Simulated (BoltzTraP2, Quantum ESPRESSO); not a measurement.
# LiHF2: band edges, effective masses and transport, part 4 of 5

How do electrons and holes move in LiHF2? Find the band edges, their curvature and the transport coefficients against doping.

Quantum ESPRESSO 7.5; DFT PBEsol, scalar-relativistic, plane waves, PseudoDojo norm-conserving pseudopotentials.

So far, gap on the ground-state mesh (eV): step 2 (a first look on a coarse mesh) 8.41; step 3 (relaxation) 8.22.

**6. Bands along a path**

Eigenvalues along a path through the zone show the dispersion between the points of the mesh.

A path through the symmetry points, for the eye.

File bands.in:

```
&CONTROL
  verbosity = 'high'
  calculation = 'bands'
  prefix      = 'x'
  outdir      = './tmp'
  pseudo_dir  = './pseudo'
/
&SYSTEM
  nbnd = 19
  ibrav       = 0
  nat         = 4
  ntyp        = 3
  ecutwfc     = 84.0
  occupations = 'fixed'
/
&ELECTRONS
  diago_full_acc = .true.
  diago_thr_init = 1.0d-9
  conv_thr         = 1.0d-12
  mixing_beta      = 0.7
  electron_maxstep = 100
/
ATOMIC_SPECIES
 Li      6.9400  Li.upf
 H       1.0080  H.upf
 F      18.9984  F.upf
CELL_PARAMETERS angstrom
     2.559840629   -1.494982430   -0.192182899
     2.559840629    1.494982430   -0.192182899
    -2.854760962    0.000000000    4.580824283
ATOMIC_POSITIONS crystal
 Li     0.000000000   0.000000000   0.000000000
 H      0.000000000   0.000000000   0.500000000
 F      0.183426803   0.183426803   0.760029117
 F      0.816573197   0.816573197   0.239970883
K_POINTS crystal
 76
   0.000000000  0.000000000  0.000000000 1
   0.043962247 -0.043962247  0.000000000 1
   0.087924495 -0.087924495  0.000000000 1
   0.131886742 -0.131886742  0.000000000 1
   0.175848989 -0.175848989  0.000000000 1
   0.219811236 -0.219811236  0.000000000 1
   0.263773484 -0.263773484  0.000000000 1
   0.307735731 -0.307735731  0.000000000 1
      [... 68 more points cut here ...]
```

The run is started by

```bash
$ OMP_NUM_THREADS=1 mpirun -n 4 pw.x -nk 4 -in bands.in > bands.out
```

The log of the run:

```text
[banner, memory and clock lines left out]
Program PWSCF v.7.5

     Atomic positions and unit cell read from directory:
     ./tmp/x.save/

     Message from routine setup:
     using ibrav=0 with symmetry is DISCOURAGED, use correct ibrav instead

     G-vector sticks info

     bravais-lattice index     =            0
     lattice parameter (alat)  =       5.6137  a.u.
     unit-cell volume          =     225.5325 (a.u.)^3
     number of atoms/cell      =            4
     number of atomic types    =            3
     number of electrons       =        18.00
     number of Kohn-Sham states=           19
     kinetic-energy cutoff     =      84.0000  Ry
     charge density cutoff     =     336.0000  Ry
     Exchange-correlation= PBESOL
                           (   1   4  10   8   0   0   0)

     celldm(1)=   5.613692  celldm(2)=   0.000000  celldm(3)=   0.000000
     celldm(4)=   0.000000  celldm(5)=   0.000000  celldm(6)=   0.000000

     crystal axes: (cart. coord. in units of alat)
               a(1) = (   0.861714  -0.503253  -0.064694 )
               a(2) = (   0.861714   0.503253  -0.064694 )
               a(3) = (  -0.960993   0.000000   1.542034 )

     reciprocal axes: (cart. coord. in units 2 pi/alat)
               b(1) = (  0.608719 -0.993536  0.379353 )
               b(2) = (  0.608719  0.993536  0.379353 )
               b(3) = (  0.051076  0.000000  0.680325 )

     PseudoPot. # 1 for Li read from file:
     ./pseudo/Li.upf
     Pseudo is Norm-conserving, Zval =  3.0
     Using radial grid of 1944 points,  4 beta functions with:
                l(1) =   0
                l(2) =   0
                l(3) =   1
                l(4) =   1

     PseudoPot. # 2 for H  read from file:
     ./pseudo/H.upf
     Pseudo is Norm-conserving, Zval =  1.0
     Using radial grid of 1180 points,  3 beta functions with:
                l(1) =   0
                l(2) =   0
                l(3) =   1

     PseudoPot. # 3 for F  read from file:
     ./pseudo/F.upf
     Pseudo is Norm-conserving + core correction, Zval =  7.0
     Using radial grid of  832 points,  5 beta functions with:
                l(1) =   0
                l(2) =   0
                l(3) =   1
                l(4) =   1
                l(5) =   2

     atomic species   valence    mass     pseudopotential
     Li                3.00     6.94000     Li( 1.00)
     H                 1.00     1.00800     H ( 1.00)
     F                 7.00    18.99840     F ( 1.00)

      4 Sym. Ops., with inversion, found

   Cartesian axes

     site n.     atom                  positions (alat units)
         1        Li     tau(   1) = (   0.0000000   0.0000000   0.0000000  )
         2        H      tau(   2) = (  -0.4804963   0.0000000   0.7710169  )
         3        F      tau(   3) = (  -0.4142594   0.0000000   1.1482573  )
         4        F      tau(   4) = (   1.1766950  -0.0000000   0.2643882  )

   Crystallographic axes

     site n.     atom                  positions (cryst. coord.)
         1        Li     tau(   1) = (  0.0000000  0.0000000  0.0000000  )
         2        H      tau(   2) = (  0.0000000  0.0000000  0.5000000  )
         3        F      tau(   3) = (  0.1834268  0.1834268  0.7600291  )
         4        F      tau(   4) = (  0.8165732  0.8165732  0.2399709  )

     number of k points=    76
                       cart. coord. in units 2pi/alat
        k(    1) = (   0.0000000   0.0000000   0.0000000), wk =   0.0263158
        k(    2) = (   0.0000000  -0.0873562   0.0000000), wk =   0.0263158
        k(    3) = (  -0.0000000  -0.1747123   0.0000000), wk =   0.0263158
        k(    4) = (   0.0000000  -0.2620685   0.0000000), wk =   0.0263158
        k(    5) = (  -0.0000000  -0.3494246   0.0000000), wk =   0.0263158
        k(    6) = (  -0.0000000  -0.4367808   0.0000000), wk =   0.0263158
        [...]

                       cryst. coord.
        k(    1) = (   0.0000000   0.0000000   0.0000000), wk =   0.0263158
        k(    2) = (   0.0439622  -0.0439622  -0.0000000), wk =   0.0263158
        k(    3) = (   0.0879245  -0.0879245   0.0000000), wk =   0.0263158
        k(    4) = (   0.1318867  -0.1318867  -0.0000000), wk =   0.0263158
        k(    5) = (   0.1758490  -0.1758490   0.0000000), wk =   0.0263158
        k(    6) = (   0.2198112  -0.2198112   0.0000000), wk =   0.0263158
        [...]

     Dense  grid:    23503 G-vectors     FFT dimensions: (  36,  36,  60)

     Dynamical RAM for                 wfc:       0.85 MB

     Dynamical RAM for     wfc (w. buffer):       0.85 MB

     Dynamical RAM for           str. fact:       1.08 MB

     Dynamical RAM for           local pot:       0.00 MB

     Dynamical RAM for          nlocal pot:       1.74 MB

     Dynamical RAM for                qrad:       3.15 MB

     Dynamical RAM for          rho,v,vnew:       2.86 MB

     Dynamical RAM for           G-vectors:       1.52 MB

     Dynamical RAM for          h,s,v(r/c):       0.07 MB

     Dynamical RAM for          <psi|beta>:       0.01 MB

     Dynamical RAM for                 psi:       1.70 MB

     Dynamical RAM for                hpsi:       1.70 MB

     Dynamical RAM for      wfcinit/wfcrot:       1.71 MB

     The potential is recalculated from file :
     ./tmp/x.save/charge-density

     Starting wfcs are   11 randomized atomic wfcs +    8 random wfcs

     Band Structure Calculation
     Davidson diagonalization with overlap

     Computing kpt #:     1  of    19 on this pool

     Computing kpt #:     2  of    19 on this pool

     Computing kpt #:     3  of    19 on this pool

     Computing kpt #:     4  of    19 on this pool

     Computing kpt #:     5  of    19 on this pool

     Computing kpt #:     6  of    19 on this pool

     Computing kpt #:     7  of    19 on this pool

     Computing kpt #:     8  of    19 on this pool

     Computing kpt #:     9  of    19 on this pool

     Computing kpt #:    10  of    19 on this pool

     Computing kpt #:    11  of    19 on this pool

     Computing kpt #:    12  of    19 on this pool

     Computing kpt #:    13  of    19 on this pool

     Computing kpt #:    14  of    19 on this pool

     Computing kpt #:    15  of    19 on this pool

     Computing kpt #:    16  of    19 on this pool

     Computing kpt #:    17  of    19 on this pool

     Computing kpt #:    18  of    19 on this pool

     Computing kpt #:    19  of    19 on this pool

     ethr =  1.00E-09,  avg # of iterations = 24.3

     End of band structure calculation

          k = 0.0000 0.0000 0.0000 (  2931 PWs)   bands (ev):

   -40.9321 -21.9532 -20.4692  -6.7567  -1.4849  -1.4790  -1.3527  -1.2940
    -1.2913   7.1418  11.8753  15.9219  17.4977  18.7107  19.0022  22.4286
    22.8223  24.3114  26.4414

          k = 0.0000-0.0874 0.0000 (  2935 PWs)   bands (ev):

   -40.9305 -21.9381 -20.4609  -6.7361  -1.6098  -1.5375  -1.4295  -1.3024
    -1.2800   7.3146  12.0645  15.8616  17.3593  18.6770  18.9702  20.9813
    22.8248  25.6512  26.5192

          k =-0.0000-0.1747 0.0000 (  2933 PWs)   bands (ev):

   -40.9263 -21.8950 -20.4383  -6.6772  -1.9170  -1.7764  -1.5057  -1.3551
    -1.2967   7.7929  12.5940  15.6314  17.1433  18.5027  18.6420  19.3587
    22.8601  25.4473  27.3279

          k = 0.0000-0.2621 0.0000 (  2914 PWs)   bands (ev):

   -40.9202 -21.8306 -20.4088  -6.5875  -2.2969  -2.0977  -1.6202  -1.4494
    -1.3276   8.4907  13.3635  15.2148  17.0565  17.3462  18.1884  18.7840
    23.0123  24.7660  26.9195

     [... levels at further points cut ...]
          k = 0.2788-0.4968-0.1505 (  2928 PWs)   bands (ev):

   -40.9045 -21.6422 -20.3539  -6.3221  -3.5268  -2.3925  -1.8018  -1.6719
    -1.5734  10.5499  12.7078  15.0816  16.8288  17.0248  17.4103  18.6170
    20.7394  22.4075  28.8908

     XML data file, pseudopotentials, collected wavefunctions
```

Elapsed: 7.6 s, on 4 MPI ranks of Arm Neoverse V2, shared host; peak memory 0.09 GiB.

Electronic bands along the path, in eV, zero at the Fermi or highest occupied level of the dense run; v1 is the highest filled band, c1 the lowest empty one:

```csv
point,v4,v3,v2,v1,c1,c2
Γ,-0.40,-0.27,-0.21,-0.21,8.22,12.96
halfway,-1.32,-0.71,-0.50,-0.28,10.41,15.29
C,-1.73,-1.13,-1.09,-0.43,14.07,14.24
jump to C2,-1.73,-1.13,-1.09,-0.43,14.07,14.24
halfway,-1.38,-1.26,-0.99,-0.28,13.71,14.30
Y2,-1.34,-1.19,-0.98,-0.13,13.45,14.14
halfway,-1.06,-0.86,-0.46,-0.12,10.21,13.85
Γ,-0.40,-0.27,-0.21,-0.21,8.22,12.96
halfway,-0.88,-0.59,-0.42,-0.38,9.79,14.62
M2,-1.51,-0.75,-0.62,-0.56,11.77,13.85
halfway,-1.39,-1.16,-1.04,-0.45,12.62,14.10
D,-1.81,-1.54,-0.88,-0.51,14.00,14.37
jump to D2,-1.81,-1.54,-0.88,-0.51,14.00,14.37
halfway,-1.56,-0.99,-0.45,-0.20,10.91,13.33
A,-0.61,-0.58,-0.01,0.00,9.20,12.24
halfway,-0.53,-0.52,-0.09,-0.08,8.74,12.44
Γ,-0.40,-0.27,-0.21,-0.21,8.22,12.96
jump to L2,-1.54,-1.15,-1.05,-0.12,13.61,14.14
halfway,-1.06,-0.84,-0.55,-0.11,10.11,13.99
Γ,-0.40,-0.27,-0.21,-0.21,8.22,12.96
halfway,-0.84,-0.58,-0.39,-0.32,9.78,14.52
V2,-1.31,-0.72,-0.59,-0.49,11.63,13.79
```

The electronic bands as a text plot (rows in eV, shown from -5.7 to 12.2 only; labels by their first letter):

```
   11.9 |             +           ++      +   +     +
   11.1 |     +        +         +         +         +         ++
   10.4 |    +          +       +           +         +       +
    9.6 |   +            +     +             +         +     +
    8.9 |  +              +  ++               ++++      +  ++
    8.1 |++                ++                     +      ++
    7.4 |
    6.6 |
    5.9 |
    5.1 |
    4.4 |
    3.7 |
    2.9 |
    2.2 |
    1.4 |
    0.7 |
   -0.1 |************************    *    **********************
   -0.8 | ****************** ********************* **************
   -1.6 |   *************      ******************  ****      ** *
   -2.3 |        ******          ******            **          **
   -3.1 |
   -3.8 |
   -4.6 |        *****                **********   **
   -5.3 |********     ****************          ***  ************
         Γ      C|C Y       Γ      M  D|D     A  Γ|L      Γ     V
```

On this path the gap is indirect, 8.22 eV, with the valence top at A and the conduction bottom at Γ. The least direct gap is 8.43 eV.

**7. Curvature at the band edges**

The curvature is taken from levels at small steps around each extremum, in 13 directions and at two step lengths.

bands.in, as its differences from that of step 6:

```diff
@@ -36,11 +36,11 @@
 K_POINTS crystal
- 76
+ 106
    0.000000000  0.000000000  0.000000000 1
-   0.043962247 -0.043962247  0.000000000 1
-   0.087924495 -0.087924495  0.000000000 1
-   0.131886742 -0.131886742  0.000000000 1
-   0.175848989 -0.175848989  0.000000000 1
-   0.219811236 -0.219811236  0.000000000 1
-   0.263773484 -0.263773484  0.000000000 1
-   0.307735731 -0.307735731  0.000000000 1
-      [... 68 more points cut here ...]
+   0.003259290  0.003259290 -0.003634795 1
+  -0.001903471  0.001903471  0.000000000 1
+  -0.000244695 -0.000244695  0.005832487 1
+   0.000958709  0.003650623 -0.002570188 1
+   0.003650623  0.000958709 -0.002570188 1
+   0.002131641  0.002131641  0.001554003 1
+   0.002477692  0.002477692 -0.006694379 1
+      [... 98 more points cut here ...]
```

The log of the run:

```text
[banner, memory and clock lines left out]
Program PWSCF v.7.5

     Atomic positions and unit cell read from directory:
     ./tmp/x.save/

     Message from routine setup:
     using ibrav=0 with symmetry is DISCOURAGED, use correct ibrav instead

     G-vector sticks info

     bravais-lattice index     =            0
     lattice parameter (alat)  =       5.6137  a.u.
     unit-cell volume          =     225.5325 (a.u.)^3
     number of atoms/cell      =            4
     number of atomic types    =            3
     number of electrons       =        18.00
     number of Kohn-Sham states=           19
     kinetic-energy cutoff     =      84.0000  Ry
     charge density cutoff     =     336.0000  Ry
     Exchange-correlation= PBESOL
                           (   1   4  10   8   0   0   0)

     celldm(1)=   5.613692  celldm(2)=   0.000000  celldm(3)=   0.000000
     celldm(4)=   0.000000  celldm(5)=   0.000000  celldm(6)=   0.000000

     crystal axes: (cart. coord. in units of alat)
               a(1) = (   0.861714  -0.503253  -0.064694 )
               a(2) = (   0.861714   0.503253  -0.064694 )
               a(3) = (  -0.960993   0.000000   1.542034 )

     reciprocal axes: (cart. coord. in units 2 pi/alat)
               b(1) = (  0.608719 -0.993536  0.379353 )
               b(2) = (  0.608719  0.993536  0.379353 )
               b(3) = (  0.051076  0.000000  0.680325 )

     PseudoPot. # 1 for Li read from file:
     ./pseudo/Li.upf
     Pseudo is Norm-conserving, Zval =  3.0
     Using radial grid of 1944 points,  4 beta functions with:
                l(1) =   0
                l(2) =   0
                l(3) =   1
                l(4) =   1

     PseudoPot. # 2 for H  read from file:
     ./pseudo/H.upf
     Pseudo is Norm-conserving, Zval =  1.0
     Using radial grid of 1180 points,  3 beta functions with:
                l(1) =   0
                l(2) =   0
                l(3) =   1

     PseudoPot. # 3 for F  read from file:
     ./pseudo/F.upf
     Pseudo is Norm-conserving + core correction, Zval =  7.0
     Using radial grid of  832 points,  5 beta functions with:
                l(1) =   0
                l(2) =   0
                l(3) =   1
                l(4) =   1
                l(5) =   2

     atomic species   valence    mass     pseudopotential
     Li                3.00     6.94000     Li( 1.00)
     H                 1.00     1.00800     H ( 1.00)
     F                 7.00    18.99840     F ( 1.00)

      4 Sym. Ops., with inversion, found

   Cartesian axes

     site n.     atom                  positions (alat units)
         1        Li     tau(   1) = (   0.0000000   0.0000000   0.0000000  )
         2        H      tau(   2) = (  -0.4804963   0.0000000   0.7710169  )
         3        F      tau(   3) = (  -0.4142594   0.0000000   1.1482573  )
         4        F      tau(   4) = (   1.1766950  -0.0000000   0.2643882  )

   Crystallographic axes

     site n.     atom                  positions (cryst. coord.)
         1        Li     tau(   1) = (  0.0000000  0.0000000  0.0000000  )
         2        H      tau(   2) = (  0.0000000  0.0000000  0.5000000  )
         3        F      tau(   3) = (  0.1834268  0.1834268  0.7600291  )
         4        F      tau(   4) = (  0.8165732  0.8165732  0.2399709  )

     number of k points=   106
                       cart. coord. in units 2pi/alat
        k(    1) = (   0.0000000   0.0000000   0.0000000), wk =   0.0188679
        k(    2) = (   0.0037823  -0.0000000  -0.0000000), wk =   0.0188679
        k(    3) = (  -0.0000000   0.0037823  -0.0000000), wk =   0.0188679
        k(    4) = (  -0.0000000   0.0000000   0.0037823), wk =   0.0188679
        k(    5) = (   0.0026745   0.0026745  -0.0000000), wk =   0.0188679
        k(    6) = (   0.0026745  -0.0026745  -0.0000000), wk =   0.0188679
        [...]

                       cryst. coord.
        k(    1) = (   0.0000000   0.0000000   0.0000000), wk =   0.0188679
        k(    2) = (   0.0032593   0.0032593  -0.0036348), wk =   0.0188679
        k(    3) = (  -0.0019035   0.0019035  -0.0000000), wk =   0.0188679
        k(    4) = (  -0.0002447  -0.0002447   0.0058325), wk =   0.0188679
        k(    5) = (   0.0009587   0.0036506  -0.0025702), wk =   0.0188679
        k(    6) = (   0.0036506   0.0009587  -0.0025702), wk =   0.0188679
        [...]

     Dense  grid:    23503 G-vectors     FFT dimensions: (  36,  36,  60)

     Dynamical RAM for                 wfc:       0.85 MB

     Dynamical RAM for     wfc (w. buffer):       0.85 MB

     Dynamical RAM for           str. fact:       1.08 MB

     Dynamical RAM for           local pot:       0.00 MB

     Dynamical RAM for          nlocal pot:       1.74 MB

     Dynamical RAM for                qrad:       3.15 MB

     Dynamical RAM for          rho,v,vnew:       2.86 MB

     Dynamical RAM for           G-vectors:       1.52 MB

     Dynamical RAM for          h,s,v(r/c):       0.07 MB

     Dynamical RAM for          <psi|beta>:       0.01 MB

     Dynamical RAM for                 psi:       1.70 MB

     Dynamical RAM for                hpsi:       1.70 MB

     Dynamical RAM for      wfcinit/wfcrot:       1.71 MB

     The potential is recalculated from file :
     ./tmp/x.save/charge-density

     Starting wfcs are   11 randomized atomic wfcs +    8 random wfcs

     Band Structure Calculation
     Davidson diagonalization with overlap

     Computing kpt #:     1  of    27 on this pool

     Computing kpt #:     2  of    27 on this pool

     Computing kpt #:     3  of    27 on this pool

     Computing kpt #:     4  of    27 on this pool

     Computing kpt #:     5  of    27 on this pool

     Computing kpt #:     6  of    27 on this pool

     Computing kpt #:     7  of    27 on this pool

     Computing kpt #:     8  of    27 on this pool

     Computing kpt #:     9  of    27 on this pool

     Computing kpt #:    10  of    27 on this pool

     Computing kpt #:    11  of    27 on this pool

     Computing kpt #:    12  of    27 on this pool

     Computing kpt #:    13  of    27 on this pool

     Computing kpt #:    14  of    27 on this pool

     Computing kpt #:    15  of    27 on this pool

     Computing kpt #:    16  of    27 on this pool

[...]
Computing kpt #:    20  of    27 on this pool

     Computing kpt #:    21  of    27 on this pool

     Computing kpt #:    22  of    27 on this pool

     Computing kpt #:    23  of    27 on this pool

     Computing kpt #:    24  of    27 on this pool

     Computing kpt #:    25  of    27 on this pool

     Computing kpt #:    26  of    27 on this pool

     Computing kpt #:    27  of    27 on this pool

     ethr =  1.00E-09,  avg # of iterations = 31.6

     End of band structure calculation

          k = 0.0000 0.0000 0.0000 (  2931 PWs)   bands (ev):

   -40.9321 -21.9532 -20.4692  -6.7567  -1.4849  -1.4790  -1.3527  -1.2940
    -1.2913   7.1418  11.8753  15.9219  17.4977  18.7107  19.0022  22.4286
    22.8223  24.3114  26.4414

          k = 0.0038-0.0000-0.0000 (  2931 PWs)   bands (ev):

   -40.9321 -21.9532 -20.4692  -6.7566  -1.4850  -1.4793  -1.3530  -1.2941
    -1.2912   7.1421  11.8757  15.9218  17.4975  18.7107  19.0021  22.4286
    22.8160  24.3182  26.4408

          k =-0.0000 0.0038-0.0000 (  2931 PWs)   bands (ev):

   -40.9321 -21.9532 -20.4692  -6.7566  -1.4852  -1.4791  -1.3530  -1.2939
    -1.2913   7.1421  11.8757  15.9218  17.4974  18.7107  19.0022  22.4234
    22.8223  24.3168  26.4412

          k =-0.0000 0.0000 0.0038 (  2931 PWs)   bands (ev):

   -40.9321 -21.9532 -20.4693  -6.7564  -1.4851  -1.4791  -1.3532  -1.2939
    -1.2911   7.1421  11.8749  15.9221  17.4981  18.7106  19.0021  22.4291
    22.8225  24.3119  26.4410

     [... levels at further points cut ...]
          k =-0.0037-0.0218-0.3620 (  2942 PWs)   bands (ev):

   -40.9316 -21.7050 -20.8061  -5.6717  -2.8527  -1.6972  -1.6758  -1.0941
    -1.0832   8.1395  11.1743  14.9705  18.3941  18.5212  21.4086  23.2923
    23.6813  24.1830  26.0658

     XML data file, pseudopotentials, collected wavefunctions
```

Run time: 11 s. Hardware: 4 MPI ranks; peak memory 0.09 GiB.

This step gave:

```
gap                             : 8.221 eV
least direct gap at the extrema : 8.433 eV
```

Principal masses from central differences at 0.008 and 0.03 1/Å; none where several bands meet, where no mass tensor could be fitted or where the gap at the point is too small for a parabola; 0.04 and 0.08 1/Å away from Γ, where the plane-wave count jumps with k. Band extrema:

```csv
band,point,k1,k2,k3,valleys in the zone,degeneracy,E - E_VBM (eV),direct gap there (eV),m1 (m_e),m2 (m_e),m3 (m_e),DOS mass of one valley (m_e),conductivity mass (m_e),non-parabolicity (1/eV)
conduction,Γ,0,0,0,1,1,8.221,8.433,0.737,0.738,0.76,0.745,0.745,-
valence,A,0,0,0.5,1,1,0,9.203,-,-,-,-,-,-
```

Cartesian directions of the cell. Directional masses, by row:

```csv
band,point,branch from the edge,offset from the edge (eV),m along 100 (m_e),m along 010 (m_e),m along 001 (m_e),m along 110 (m_e),m along 101 (m_e),m along 011 (m_e),m along 111 (m_e)
conduction,Γ,1,0,0.739,0.737,0.76,0.738,0.746,0.748,0.743
valence,A,1,0,25.6,2.04,5.13,4.21,-,3.13,5.9
valence,A,2,0.0067,1.81,4.74,6.69,3.11,2.11,8.53,3.05
```

The band alignment (eV, zero at the valence-band maximum):

```csv
,energy (eV)
conduction Γ,8.22
valence A,0.00
valence A,-0.01
```

The refined gap is 8.221 eV, within a few meV of the value on the ground-state mesh.

[end of part 4 of 5]

[Launcher and loader lines and one remark on files are left out of these logs.]

[Logs are printed without paths, hosts, clocks, repeated set-up lines and the standing remarks that a program may print on its own settings, such as how far it seeks lower states.]

[Hosts, paths, dates, database ids (printed as entryN), source tags and the programs' standing remarks are cut or masked in the printed files.]
